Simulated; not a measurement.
## Sensitivity of the G0W0 gap of TlBr (Pm-3m)

A base run on TlBr (Pm-3m), then changed inputs.

Main program and level: unnamed code; G0W0 on PBE, plane waves, PAW; PAW set soft_1.

### 1. The structure

The structure is cubic, space group Pm-3m (No. 221). Conventional cell: a = 3.980 Å, b = 3.980 Å, c = 3.980 Å, α = 90.00°, β = 90.00°, γ = 90.00°. Nearest to Tl lie 8 Br at 3.45 Å. Nearest to Br lie 8 Tl at 3.45 Å. Farther neighbours and most contacts between anions are not listed.

As a file:

```cif
data_structure
_symmetry_space_group_name_H-M 'Pm-3m'
_symmetry_Int_Tables_number 221
_cell_length_a 3.9800
_cell_length_b 3.9800
_cell_length_c 3.9800
_cell_angle_alpha 90.000
_cell_angle_beta 90.000
_cell_angle_gamma 90.000
_cell_volume 63.04
loop_
_atom_site_label
_atom_site_type_symbol
_atom_site_symmetry_multiplicity
_atom_site_Wyckoff_symbol
_atom_site_fract_x
_atom_site_fract_y
_atom_site_fract_z
_atom_site_occupancy
Tl1 Tl 1 a 0.00000 0.00000 0.00000 1
Br1 Br 1 b 0.50000 0.50000 0.50000 1
```

The cell and positions come from the Crystallography Open Database and are kept as given unless a step says otherwise. Spin-orbit coupling is left out unless a step names it.

### 2. The base run: 4×4×4 mesh, 188 empty bands, screening to 120 eV, PAW set soft_1 files

G0W0 replaces the xc potential by the self-energy, built once from these orbitals. Only a window of levels is corrected, while the sums run over the empty bands that the input names. This step takes PAW set soft_1 files.

input.yaml

```yaml
crystal:
  lattice:
    - [3.98, 0.0, 0.0]
    - [0.0, 3.98, 0.0]
    - [0.0, 0.0, 3.98]
  atoms:
    - { symbol: Tl, position: [0.0, 0.0, 0.0] }
    - { symbol: Br, position: [0.5, 0.5, 0.5] }
kpoints:
  mp_grid: { grid: [4, 4, 4] }
hamiltonian:
  xc: pbe
  pseudopotentials: { kind: paw, paw: { folder: soft_1 } }
scf:
  occupations: { method: fixed }
gw:
  n_empty_bands: 188
  ecut_chi: 120
  qp_bands: [v2, c2]
  qp_kpoints: band_edges
  screening: { model: contour_deformation }
```

Started as:

```
$ dft run input.yaml --threads 24 --pin off --max-ram 82944MiB --backend cuda --events-out ev --progress --plain --runs-dir out --devices 1 --max-vram 78GiB
```

Numbers of over 12 decimals in the logs are rounded to 6 here.

The program printed:

```text
GPUs: using 1 of 1 available (devices: 1).
Engine: dft, aarch64-unknown-linux-gnu
Pseudopotentials: kind: paw
Pseudopotential: Tl, paw, valence charge 13, recommended cutoff 420 eV (normal), soft_1/Tl.paw
Pseudopotential: Br, paw, valence charge 7, recommended cutoff 420 eV (normal), soft_1/Br.paw
Functional definition: PBE
  parameter kappa = 0.804
  parameter beta = 0.066725
  exchange = pbe_x(kappa = kappa, mu = beta*pi^2/3)
  correlation = pbe_c(beta = beta)
device memory: the entry about to start is reckoned to put 0.5 GiB on a device that reports 175.4 GiB free (of which the cap on the GPU budget leaves the run 78.0 GiB)
GPU FFT provider: cuFFT
GPU libraries: cuBLAS 13.8.1, cuFFT 12.4.0, cuSOLVER 12.3.2
GPU matrix products: emulated (plane waves: as basis.precision tells), large ones in fixed point in workspaces of 1.00 GiB
Crystal: 2 atoms, lattice volume = 63.045 Å³
Basis set: ecut = 420 eV, 1237 PW (Γ)
Bands: 14, of which v1, the nominal top of the filled ones, is band 10 counted from 1 (9 counted from 0)
Symmetry: 48 space group operations
Space group: Pm-3m (ITA 221), of the structure as read, at distance tolerance 4.0e-5 Å
k-points: 10 of 64
Non-local potential: Tl, projectors of the file, l = 0: 2, l = 1: 2, l = 2: 2, l = 3: 1
Non-local potential: Br, projectors of the file, l = 0: 2, l = 1: 2, l = 2: 2
PAW form: soft (Blöchl's): semilocal exchange-correlation on the pseudo side does not see the compensation charge
PAW one-centre angular grid: Tl, 590 points (default); XC on 64 Gauss nodes
PAW one-centre angular grid: Br, 110 points (default); XC on 64 Gauss nodes
Initial density: superposition of atomic densities (chi_scale 0.1, normalization cell, long waves kept (reshape's long-wave potential 0.00 eV rms))
Initial wavefunctions: pseudopotential atomic-orbital guess
GPU buffer pool allocated for 19683 grid points (all kernels)
GPU transforms: local potential and band sums: pruned to the plane-wave sphere, on 27×27×27
Functional: x = pbe(κ = 0.804, μ = 0.219515), c = pbe(β = 0.066725)
SCF iter   1: F=—  HF=-14231.555894 eV  |F-HF|=—  |Δ(HF+E_count)|=         —  Δρ=2.98e-2  dr2=1.04e0  ethr=3.10e-3  ⟨swp⟩=4.0  Hψ=651  notcnv=0  defer=10
preconditioner: auto → Resta (q_TF=auto, 2.253 Å⁻¹)  ε∞=3.4  [insulator: Δε(μ)=1.374 eV  Ē_g=13.554 eV  n_scr=18 (ndim 8)  ℏωp=20.9 eV  f_vac=0.000  ε∞_Penn≈3.4]
SCF iter   2: F=—  HF=-14231.200720 eV  |F-HF|=—  |Δ(HF+E_count)|=   3.55e-1  Δρ=9.32e-3  dr2=9.52e-2  ethr=3.10e-3  ⟨swp⟩=3.0  Hψ=329  notcnv=0  defer=17
SCF iter   3: F=—  HF=-14231.168763 eV  |F-HF|=—  |Δ(HF+E_count)|=   3.20e-2  Δρ=3.39e-3  dr2=7.16e-3  ethr=4.76e-4  ⟨swp⟩=2.9  Hψ=314  notcnv=0  defer=18
[...]
E_nonlocal   = 367.485200
  E_hartree    = 403.369326
  E_xc         = -383.876266
  E_vxc        = -232.956517  (∫ρ·V_xc dr)
  E_paw        = -12497.018359  (= ΣΔE_a)
  E_vpaw       = -242.623873  (= ΣTr[D̂ρ^β])
  E_aug_tail   = -0.000044  (compensation charges beyond the density's cutoff)
  E_ewald      = -1382.950630
  E_smearing   = -0.000000  (= −TS)
  E_closure    = 0.000000  (closes the sum)
  Σ components = -14231.168012   (vs F -14231.168012, Δ=0.00e0)
--- Band table (eV; the first three rows and the last of 10) ---
  k-point 0: bands = [... 6 lower, 0.5985, 3.9569, 3.9569, 3.9569, 12.2652, 12.2652, 12.4815, 12.4815]
  k-point 1: bands = [... 6 lower, 0.1454, 4.1931, 4.1931, 4.3374, 9.3343, 11.7400, 11.7400, 12.6412]
  k-point 2: bands = [... 6 lower, -0.2869, 4.4580, 4.4580, 5.2568, 7.1120, 11.0190, 11.0190, 13.2640]
  k-point 9: bands = [... 6 lower, 2.4911, 3.3394, 3.3394, 3.3394, 7.3945, 7.3945, 7.3945, 18.0671]
--- G₀W₀: contour deformation, 6 samples at zero and on the imaginary axis and 1 off it, 64 q-points, 188 empty bands' worth ---
  eigenvalues of the whole cell's RPA ε∞ on this k-mesh (on a slab, of 1 + 4πα/V) = 6.5804, 6.5804, 6.5804; static W/v taken at q = 0 is 0.151967
  bands read: the sum over 198 bands ends inside a degenerate multiplet in 2 slots, whose members it reads at an even weight; the widest, k=1: bands 198 to 199 (counted from 1) at 1/2 each
  gw.qp_kpoints: band_edges: 4 of 10 stored k-points solved, in 1 pass; an edge of the gap read off the rows below is read off those points alone
    valence top: of the k-points left out ik 6 came nearest to being solved in a further pass, in band 10 (counted from 1, as in the quasiparticle table): it holds the edge there only if its correction is more favourable than any solved in that band by at least 0.575 eV; those differ by 0.113 eV
    conduction bottom: of the k-points left out ik 8 came nearest to being solved in a further pass, in band 12 (counted from 1, as in the quasiparticle table): it holds the edge there only if its correction is more favourable than any solved in that band by at least 1.547 eV; those differ by 0.251 eV
    ik  band        ε_KS         Σx   Σc(E_QP)       V_xc       Z   E_QP_lin       E_QP  E_QP is
     2     9      4.4580   -19.7109     2.7400   -16.1094  0.7332     3.5743     3.5964  root
     2    10      5.2568   -18.9958     1.5173   -16.6677  0.7608     4.4307     4.4460  root
     2    11      7.1120    -6.8242    -3.2608   -10.2417  0.8021     7.2691     7.2687  root
     2    12     11.0190    -6.5955    -4.0628   -11.0529  0.7737    11.4174    11.4135  root
     3     9      4.3413   -19.3973     2.7642   -15.7702  0.7314     3.4556     3.4784  root
     3    10      4.8888   -19.1583     1.9709   -16.3492  0.7508     4.0325     4.0506  root
     3    11      8.8762    -6.9018    -3.6445   -10.7996  0.7934     9.1307     9.1296  root
     3    12     10.6990    -8.4421    -4.0436   -12.8337  0.7608    11.0510    11.0470  root
[...]
9     9      3.3394   -19.0122     3.0674   -15.0207  0.7163     2.3833     2.4153  root
     9    10      3.3394   -19.0122     3.0674   -15.0207  0.7163     2.3833     2.4153  root
     9    11      7.3945    -6.0888    -3.3143    -9.5470  0.8012     7.5389     7.5385  root
     9    12      7.3945    -6.0888    -3.3143    -9.5470  0.8012     7.5389     7.5385  root
[key lines of the parts left out:]
SCF converged after 7 iterations
Free energy (F): -14231.168012 eV
Fermi energy:    5.256802 eV
```

It took 3.7 s on 1 × NVIDIA GB200 (shared by 2 runs) with 24 threads of Arm Neoverse V2, shared host; peak memory 1.2 GiB; 6.3 s of CPU time.

This step gave:

| Quantity | Value |
| --- | --- |
| bands summed | 198 |
| RPA ε∞ on this mesh (eigenvalues) | 6.580, 6.580, 6.580 |
| plane waves in the screening matrix | 179 |
| q-points in the mesh | 64 |
| G0W0 gap on the mesh | 2.823 eV |
| k of the valence top | 0, 0, -0.5 |
| k of the conduction bottom | 0, 0, -0.5 |
| starting gap on the mesh | 1.855 eV |
| Z at the valence top | 0.7608 |
| Z at the conduction bottom | 0.8021 |
| least direct G0W0 gap on the computed points | 2.823 eV |

The gap on the mesh goes from 1.86 eV to 2.82 eV, a correction of +0.97 eV. Between the two edge states, bare exchange in place of the xc potential would open the gap by 5.75 eV, and correlation takes back 4.78 eV.

### 3. Variant: wavefunction cutoff

input.yaml: that of step 2 with these lines changed.

```diff
@@ -16,4 +16,4 @@
 gw:
-  n_empty_bands: 188
-  ecut_chi: 120
+  n_empty_bands: 143
+  ecut_chi: 100
   qp_bands: [v2, c2]
@@ -21 +21,3 @@
   screening: { model: contour_deformation }
+basis:
+  ecutwfc: 700
```

The program printed:

```text
GPUs: using 1 of 1 available (devices: 1).
[...]
GPU FFT provider: cuFFT
GPU libraries: cuBLAS 13.8.1, cuFFT 12.4.0, cuSOLVER 12.3.2
[...]
Crystal: 2 atoms, lattice volume = 63.045 Å³
Basis set: ecut = 700 eV, 2601 PW (Γ)
Bands: 14, of which v1, the nominal top of the filled ones, is band 10 counted from 1 (9 counted from 0)
Symmetry: 48 space group operations
[...]
k-points: 10 of 64
[...]
GPU buffer pool allocated for 46656 grid points (all kernels)
[...]
SCF iter   1: F=—  HF=-14231.554560 eV  |F-HF|=—  |Δ(HF+E_count)|=         —  Δρ=2.97e-2  dr2=1.03e0  ethr=3.10e-3  ⟨swp⟩=4.4  Hψ=691  notcnv=0  defer=12
[...]
SCF iter   7: F=-14231.168779 eV  HF=-14231.168779 eV  |F-HF|=8.12e-9  |Δ(HF+E_count)|=   4.77e-7  Δρ=3.73e-6  dr2=6.77e-9  ethr=5.00e-10  ⟨swp⟩=6.0  Hψ=651  notcnv=0
SCF 1 converged in 7 iterations: F = -14231.168779 eV  dr2 = 6.77e-9
[...]
NSCF: frozen V_eff on 10 k-points, pencils in batches of 32, up to order 56
[...]
NSCF: frozen V_eff on 10 k-points
G₀W₀ screening: q 1/10
[... further progress lines ...]
SCF converged after 7 iterations
Free energy (F): -14231.168779 eV
[...]
Internal energy: -14231.168779 eV  (E = F + TS)
E sigma→0 (E₀):  -14231.168779 eV
Fermi energy:    5.256752 eV
[...]
--- Band table (eV; the first three rows and the last of 10) ---
  k-point 0: bands = [... 6 lower, 0.5985, 3.9569, 3.9569, 3.9569, 12.2650, 12.2650, 12.4812, 12.4812]
  k-point 1: bands = [... 6 lower, 0.1454, 4.1930, 4.1930, 4.3373, 9.3341, 11.7398, 11.7398, 12.6410]
  k-point 2: bands = [... 6 lower, -0.2869, 4.4579, 4.4579, 5.2568, 7.1119, 11.0188, 11.0188, 13.2638]
  k-point 9: bands = [... 6 lower, 2.4911, 3.3393, 3.3393, 3.3393, 7.3944, 7.3944, 7.3944, 18.0666]
[...]
2     9      4.4579   -19.7110     2.8195   -16.1094  0.7340     3.6580     3.6757  root
     2    10      5.2568   -18.9959     1.6099   -16.6678  0.7616     4.5269     4.5386  root
     2    11      7.1119    -6.8258    -3.2232   -10.2434  0.8023     7.3069     7.3063  root
     2    12     11.0188    -6.5988    -4.0170   -11.0563  0.7739    11.4644    11.4593  root
     3     9      4.3413   -19.3974     2.8413   -15.7702  0.7322     3.5370     3.5554  root
     3    10      4.8887   -19.1584     2.0574   -16.3492  0.7516     4.1229     4.1370  root
     3    11      8.8761    -6.9039    -3.6022   -10.8018  0.7936     9.1734     9.1718  root
     3    12     10.6988    -8.4444    -3.9832   -12.8361  0.7610    11.1129    11.1073  root
[...]
9     9      3.3393   -19.0123     3.1325   -15.0207  0.7170     2.4530     2.4802  root
     9    10      3.3393   -19.0123     3.1325   -15.0207  0.7170     2.4530     2.4802  root
     9    11      7.3944    -6.0904    -3.2804    -9.5489  0.8013     7.5730     7.5724  root
     9    12      7.3944    -6.0904    -3.2804    -9.5489  0.8013     7.5730     7.5724  root
```

It took 2.9 s on 1 × NVIDIA GB200 (shared by 2 runs) with 24 threads; peak memory 1.2 GiB.

The G0W0 gap on the mesh is 2.768 eV.

Against the base:

| setting | base | variant |
| --- | --- | --- |
| empty bands | 188 | 143 |
| screening cutoff (eV) | 120 | 100 |
| typed cutoff | - | 700 |

| quantity | variant | base |
| --- | --- | --- |
| starting gap on the mesh | 1.855 | 1.855 |
| G0W0 gap on the mesh | 2.768 | 2.823 |
| least direct G0W0 gap on the computed points | 2.768 | 2.823 |
| Z at the valence top | 0.762 | 0.761 |
| Z at the conduction bottom | 0.802 | 0.802 |

### 4. Summary of results

| Property | Result |
| --- | --- |
| base | 2.82 eV, 3.7 s |
| wavefunction cutoff | 2.77 eV, 2.9 s |

What this shows: Wavefunction cutoff: the gap moves by −0.06 eV (the plane-wave cutoff goes from 420 to 700 eV). The variant differs from the base in empty bands, screening cutoff and typed cutoff together, so the change can't be laid to one of them. All runs here use a coarse mesh and modest cutoffs; they test settings and are not final values. The 4×4×4 mesh is coarse for this cell (its supercell is 16 Å along the shortest edge). The RPA ε∞ on it, from the PBE start, is 6.58; such meshes misread the long-range screening, most where the gap is narrow. Where an edge is built on 6p states of lead, bismuth or thallium, scalar-relativistic gaps usually stand too wide, by a few tenths to over one eV. The many-body steps are scalar-relativistic: spin-orbit coupling is not in them.

[Paths, hosts, dates, memory and timing lines, banners, echoed tables and standing remarks are left out of the program output.]

[Logs are printed without paths, hosts, clocks, repeated set-up lines and the standing remarks that a program may print on its own settings, such as how far it seeks lower states.]

[Runs of the session that timed out or met a known fault of the program may be left out.]

[Cells called generated may have been cut or substituted from an entry of the Crystallography Open Database or the Materials Project.]

[Hosts, paths, dates, database ids (printed as entryN), source tags and the programs' standing remarks are cut or masked in the printed files.]
